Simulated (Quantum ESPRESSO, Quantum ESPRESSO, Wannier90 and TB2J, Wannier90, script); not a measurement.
**NaVS2: do exchange couplings predict the energies of magnetic orders?**

Aim: exchange couplings of NaVS2 from a Wannier model, and a test of them on the energies of other orders.

Main program and level: Quantum ESPRESSO, Wannier90 and TB2J; PBE, plane waves, collinear spins.

## Step 1: Starting point

Symmetry: R-3m, No. 166, trigonal system. The conventional cell has a = 3.599 Å, b = 3.599 Å, c = 19.383 Å, α = 90.00°, β = 90.00°, γ = 120.00°. Nearest to Na lie 6 S at 2.81 Å. V has 6 S at 2.47 Å nearest. Nearest to S lie 3 V at 2.47 Å and 3 Na at 2.81 Å. Farther neighbours and most contacts between anions are not listed.

The cell is taken from the Materials Project. The cell comes from a database of computed structures and need not be a phase that has been made.

## Step 2: The magnetic state

Isotropic couplings come from the two spin channels of a collinear state, so this run has no spin–orbit coupling. It also sets the energy scale for the windows.

Starting order: parallel moments.

File scf.in:

```
&control
  calculation = 'scf', prefix = 'w', outdir = './tmp', pseudo_dir = './pseudo'
/
&system
  ibrav = 0, nat = 4, ntyp = 3
  ecutwfc = 75
  occupations = 'smearing', smearing = 'fd', degauss = 0.003675
  nbnd = 25
  nspin = 2
  starting_magnetization(2) = 0.231
/
&electrons
  conv_thr = 1e-09, mixing_beta = 0.4, mixing_mode = 'plain', electron_maxstep = 100
/
CELL_PARAMETERS angstrom
 1.79930101 1.03882692 6.46105470
 -1.79930101 1.03882692 6.46105470
 0.00000000 -2.07765385 6.46105470
ATOMIC_SPECIES
 Na 1.0 Na.upf
 V 1.0 V.upf
 S 1.0 S.upf
ATOMIC_POSITIONS crystal
 Na 0.50000000 0.50000000 0.50000000
 V 0.00000000 0.00000000 0.00000000
 S 0.26437887 0.26437887 0.26437887
 S 0.73562113 0.73562113 0.73562113
K_POINTS automatic
 7 7 7 0 0 0
```

Run with:

```bash
> OMP_NUM_THREADS=1 mpirun -n 4 pw.x -nk 4 -in scf.in > scf.out
```

What it wrote:

```text
[excerpt: banner, timings and solver notes left out]
Program PWSCF v.7.5 starts
     bravais-lattice index     =            0
     lattice parameter (alat)  =      12.8254  a.u.
     unit-cell volume          =     488.9881 (a.u.)^3
     number of atoms/cell      =            4
     number of atomic types    =            3
     number of electrons       =        34.00
     number of Kohn-Sham states=           25
     kinetic-energy cutoff     =      75.0000  Ry
     charge density cutoff     =     300.0000  Ry
     scf convergence threshold =      1.0E-09
     mixing beta               =       0.4000
     number of iterations used =            8  plain     mixing
     Exchange-correlation= PBE
                           (   1   4   3   4   0   0   0)
     celldm(1)=  12.825363  celldm(2)=   0.000000  celldm(3)=   0.000000
     celldm(4)=   0.000000  celldm(5)=   0.000000  celldm(6)=   0.000000
     crystal axes: (cart. coord. in units of alat)
               a(1) = (   0.265114   0.153064   0.951991 )
               a(2) = (  -0.265114   0.153064   0.951991 )
               a(3) = (   0.000000  -0.306128   0.951991 )
     reciprocal axes: (cart. coord. in units 2 pi/alat)
               b(1) = (  1.885980  1.088871  0.350144 )
               b(2) = ( -1.885980  1.088871  0.350144 )
               b(3) = (  0.000000 -2.177742  0.350144 )
     PseudoPot. # 1 for Na read from file:
     ./pseudo/Na.upf
     Pseudo is Norm-conserving, Zval =  9.0
     Generated using ONCVPSP code by D. R. Hamann
     PseudoPot. # 2 for V  read from file:
     ./pseudo/V.upf
     Pseudo is Norm-conserving + core correction, Zval = 13.0
     Generated using ONCVPSP code by D. R. Hamann
     PseudoPot. # 3 for S  read from file:
     ./pseudo/S.upf
     Pseudo is Norm-conserving + core correction, Zval =  6.0
     Generated using ONCVPSP code by D. R. Hamann
     atomic species   valence    mass     pseudopotential
     Na                9.00     1.00000     Na( 1.00)
     V                13.00     1.00000     V ( 1.00)
     S                 6.00     1.00000     S ( 1.00)
     Starting magnetic structure
     atomic species   magnetization
     Na              0.000
     V               0.231
     S               0.000
[... cut ...]
          k =-0.2694 1.4000 0.1501 (  5359 PWs)   bands (ev):
   -55.3792 -43.9670 -29.2950 -29.2087 -29.1869 -15.9318 -15.9076 -15.8962
    -4.8534  -4.5015   3.0369   3.4182   4.6549   4.8460   5.1846   5.7827
     9.0566   9.7625  10.0012  10.6627  10.7936  13.0261  13.9311  14.9795
    15.2466
          k = 1.3471 0.7778-0.2001 (  5363 PWs)   bands (ev):
   -55.3799 -43.9676 -29.2970 -29.2009 -29.1807 -15.9233 -15.9009 -15.8994
    -5.1837  -4.5988   3.2875   3.6713   4.6741   5.0121   5.9034   5.9063
     8.7958   9.9354   9.9554  10.4377  10.8538  13.0165  14.1663  14.6169
    15.6842
          k = 0.0000 0.0000 0.4502 (  5383 PWs)   bands (ev):
   -55.3817 -43.9690 -29.3015 -29.1745 -29.1745 -15.9070 -15.8944 -15.8944
    -5.8185  -4.8302   3.3577   4.9074   4.9074   5.0420   6.8808   6.8808
     9.1430   9.1430   9.6721  11.0875  11.0875  12.8923  13.2678  14.3005
    15.9954
          k = 0.0000 1.8666 0.1501 (  5385 PWs)   bands (ev):
   -55.3811 -43.9686 -29.3001 -29.1827 -29.1764 -15.9047 -15.9033 -15.8964
    -5.6354  -4.7645   3.5783   4.0412   4.9435   5.7148   5.8562   6.4922
     9.1177   9.5361   9.9320  10.3807  10.9160  13.4595  14.0242  14.9117
    15.8145
     the Fermi energy is     7.8696 ev
!    total energy              =    -283.50192707 Ry
     estimated scf accuracy    <          7.5E-10 Ry
     smearing contrib. (-TS)   =      -0.00305135 Ry
     internal energy E=F+TS    =    -283.49887572 Ry
     The total energy is F=E-TS. E is the sum of the following terms:
     one-electron contribution =    -149.18767155 Ry
     hartree contribution      =      85.53767632 Ry
     xc contribution           =     -49.52213470 Ry
     ewald contribution        =    -170.32674579 Ry
     total magnetization       =     2.00 Bohr mag/cell
     absolute magnetization    =     2.29 Bohr mag/cell
     convergence has been achieved in  13 iterations
     XML data file, charge density, pseudopotentials, collected wavefunctions
     Called by init_run:
     Called by electrons:
     Called by c_bands:
     Called by *egterg:
     Called by h_psi:
                                        0.00s GPU  (    1114 calls)
     General routines
     Parallel routines
=------------------------------------------------------------------------------=
   JOB DONE.
=------------------------------------------------------------------------------=
=------------------------------------------------------------------------------=
   JOB DONE.
=------------------------------------------------------------------------------=
```

Run time: 1.9 min. Hardware: 4 MPI ranks of Intel Xeon Platinum 8559C (Emerald Rapids), shared host.

Read from the output:

* Fermi energy: 7.870 eV
* magnetization: 2 μB
* absolute magnetization: 2.29 μB

Spin moment in the sphere by atom:

```tsv
atom	spin moment in the sphere (μB)
Na1	0.00
V2	1.77
S3	-0.05
S4	-0.05
```

The run ends ferromagnetic, in the typed pattern.

## Step 3: States on the Wannier mesh

This interface needs every point of a uniform mesh, without symmetry, and many empty states for the outer window.

File nscf.in:

```
&control
  calculation = 'nscf', prefix = 'w', outdir = './tmp', pseudo_dir = './pseudo', verbosity = 'low'
/
&system
  ibrav = 0, nat = 4, ntyp = 3
  ecutwfc = 75
  occupations = 'smearing', smearing = 'fd', degauss = 0.003675
  nbnd = 31
  nspin = 2
  starting_magnetization(2) = 0.231
  nosym = .true., noinv = .true.
/
&electrons
  conv_thr = 1e-09, mixing_beta = 0.4, mixing_mode = 'plain', electron_maxstep = 100, diago_full_acc = .true.
/
CELL_PARAMETERS angstrom
 1.79930101 1.03882692 6.46105470
 -1.79930101 1.03882692 6.46105470
 0.00000000 -2.07765385 6.46105470
ATOMIC_SPECIES
 Na 1.0 Na.upf
 V 1.0 V.upf
 S 1.0 S.upf
ATOMIC_POSITIONS crystal
 Na 0.50000000 0.50000000 0.50000000
 V 0.00000000 0.00000000 0.00000000
 S 0.26437887 0.26437887 0.26437887
 S 0.73562113 0.73562113 0.73562113
K_POINTS crystal
125
 0.0000000000 0.0000000000 0.0000000000 0.00800000
 0.0000000000 0.0000000000 0.2000000000 0.00800000
 0.0000000000 0.0000000000 0.4000000000 0.00800000
 ... (the rest of the uniform mesh)
```

Run with:

```bash
> OMP_NUM_THREADS=1 mpirun -n 4 pw.x -nk 4 -in nscf.in > nscf.out
```

What it wrote:

```text
[excerpt: banner, timings and solver notes left out]
[banner, memory and clock lines left out]
     bravais-lattice index     =            0
     lattice parameter (alat)  =      12.8254  a.u.
     unit-cell volume          =     488.9881 (a.u.)^3
     number of atoms/cell      =            4
     number of atomic types    =            3
     number of electrons       =        34.00
     number of Kohn-Sham states=           31
     kinetic-energy cutoff     =      75.0000  Ry
     charge density cutoff     =     300.0000  Ry
[...]
new r_m :   0.1502 (alat units)  1.9257 (a.u.) for type    3
     The potential is recalculated from file :
     ./tmp/w.save/charge-density
     Starting wfcs are   23 randomized atomic wfcs +    8 random wfcs
     Band Structure Calculation
     End of band structure calculation
     Number of k-points >= 100: set verbosity='high' to print the bands.
     the Fermi energy is     7.8752 ev
     (compare with:     7.8696 eV, computed in scf)
     XML data file, pseudopotentials, collected wavefunctions
                                        0.00s GPU  (    3117 calls)
                                        0.00s GPU  (    3117 calls)
```

The job ended after 4.2 min (4 MPI ranks).

## Step 4: The interface to Wannier90, spin up

Overlaps and projections are written for Wannier90; the same call with spin_component = 'down' serves the other channel.

File pw2wan.in:

```
&inputpp
  outdir = './tmp', prefix = 'w', seedname = 'w_up'
  write_mmn = .true., write_amn = .true., spin_component = 'up'
/
```

Run with:

```bash
> OMP_NUM_THREADS=1 mpirun -n 4 pw2wannier90.x -in pw2wan.in > pw2wannier90_up.out
```

What it wrote:

```text
[excerpt: banner, timings and solver notes left out]
[banner, memory and clock lines left out]
     Reading nscf_save data
     ./tmp/w.save/
     IMPORTANT: XC functional enforced from input :
     Exchange-correlation= PBE
                           (   1   4   3   4   0   0   0)
     Any further DFT definition will be discarded
     Please, verify this is what you really want
     Reading collected, re-writing distributed wavefunctions
      Spin CASE ( up )
  Wannier mode is: standalone
  -----------------
  *** Reading nnkp
  -----------------
[...]
[... cut ...]
   -0.000000   -0.000000    2.100910  1  2  1    1.000000
   -0.000000   -0.000000    2.100910  1  3  1    1.000000
  Reading data about k-point neighbours
  All neighbours are found
  Opening pp-files
  *** Compute  A projections
  Number of local k points =      250
  AMN calculated
  ---------------
  *** Compute  M
  ---------------
  Number of local k points =      250
  MMN calculated
  *** Orbital terms are not computed
  *** SHC terms are not computed
  ----------------
  *** Write bands
  ----------------
  *** Plot info is not printed
  *** Parity info is not printed
  ------------
  *** Stop pp
  ------------
     Internal routines:
     Internal routines:
```

It took 24 s on 4 MPI ranks.

## Step 5: Subspace and localisation, spin up

Wannier90 first disentangles the subspace, then fixes the gauge.

File w_up.win:

```
num_wann = 14
num_bands = 23
exclude_bands = 1-8
dis_win_max = 18.52
dis_froz_max = 10.87
dis_num_iter = 200
dis_conv_tol = 1e-7
dis_mix_ratio = 0.8
num_iter = 100
conv_tol = 1e-6
conv_window = 4
num_print_cycles = 50
guiding_centres = true
write_hr = true
write_xyz = true
begin projections
f=0.000000,0.000000,0.000000:s;d
f=0.264379,0.264379,0.264379:s;p
f=0.735621,0.735621,0.735621:s;p
end projections
begin unit_cell_cart
ang
 1.79930101 1.03882692 6.46105470
 -1.79930101 1.03882692 6.46105470
 0.00000000 -2.07765385 6.46105470
end unit_cell_cart
begin atoms_frac
Na 0.50000000 0.50000000 0.50000000
V 0.00000000 0.00000000 0.00000000
S 0.26437887 0.26437887 0.26437887
S 0.73562113 0.73562113 0.73562113
end atoms_frac
mp_grid = 5 5 5
begin kpoints
 0.0000000000 0.0000000000 0.0000000000
 0.0000000000 0.0000000000 0.2000000000
 0.0000000000 0.0000000000 0.4000000000
 ... (the rest of the uniform mesh)
end kpoints
```

Run with:

```bash
> OMP_NUM_THREADS=1 mpirun -n 4 wannier90.x w_up > wannier90_up.out
```

What it wrote:

```text
[excerpt: banners, tables of k-points and intermediate centres left out]
                                    SYSTEM
                                    ------
                              Lattice Vectors (Ang)
                    a_1     1.799301   1.038827   6.461055
                    a_2    -1.799301   1.038827   6.461055
                    a_3     0.000000  -2.077654   6.461055
                   Unit Cell Volume:      72.46056  (Ang^3)
                        Reciprocal-Space Vectors (Ang^-1)
                    b_1     1.746007   1.008058   0.324157
[...]
 All done: wannier90 exiting
```

Read from the output:

```yaml
gauge_invariant_spread: 17.78 Å²
diagonal_spread: 0.01188 Å²
off_diagonal_spread: 3.130 Å²
total_spread: 20.92 Å²
```

Interpolated by postw90 (geninterp) along a path through the zone, the model misses the run's bands near the Fermi energy by 7.2 meV r.m.s. (38 meV at most).

## Step 6: Wannier90, spin down

w_dn.win is the same file as w_up.win; the overlaps are those of the other spin channel.

Run with:

```bash
> OMP_NUM_THREADS=1 mpirun -n 4 wannier90.x w_dn > wannier90_dn.out
```

What it wrote:

```text
[excerpt: banners, tables of k-points and intermediate centres left out]
                                    SYSTEM
                                    ------
                              Lattice Vectors (Ang)
                    a_1     1.799301   1.038827   6.461055
                    a_2    -1.799301   1.038827   6.461055
                    a_3     0.000000  -2.077654   6.461055
                   Unit Cell Volume:      72.46056  (Ang^3)
                        Reciprocal-Space Vectors (Ang^-1)
                    b_1     1.746007   1.008058   0.324157
[...]
 All done: wannier90 exiting
```

Numbers from this step:

| Quantity | Value |
| --- | --- |
| gauge-invariant spread | 19.38 Å² |
| diagonal spread | 0.01312 Å² |
| off-diagonal spread | 3.457 Å² |
| total spread | 22.85 Å² |

Interpolated by postw90 (geninterp) along a path through the zone, the model misses the run's bands near the Fermi energy by 8 meV r.m.s. (48 meV at most).

(Continued in part 2 of 2.)

[Logs and program files are shortened in this print: banners, set-up blocks, solver, clock and traceback lines can be left out without a mark of their own.]

[Logs are printed without paths, hosts, clocks, repeated set-up lines and the standing remarks that a program may print on its own settings, such as how far it seeks lower states.]

[Hosts, paths, dates, database ids (printed as entryN), source tags and the programs' standing remarks are cut or masked in the printed files.]

[Where a cell is said to come from a database of computed structures, the database is the Materials Project.]

[Lattice constants of own cells that a recipe calls measured were typed without a cited source.]
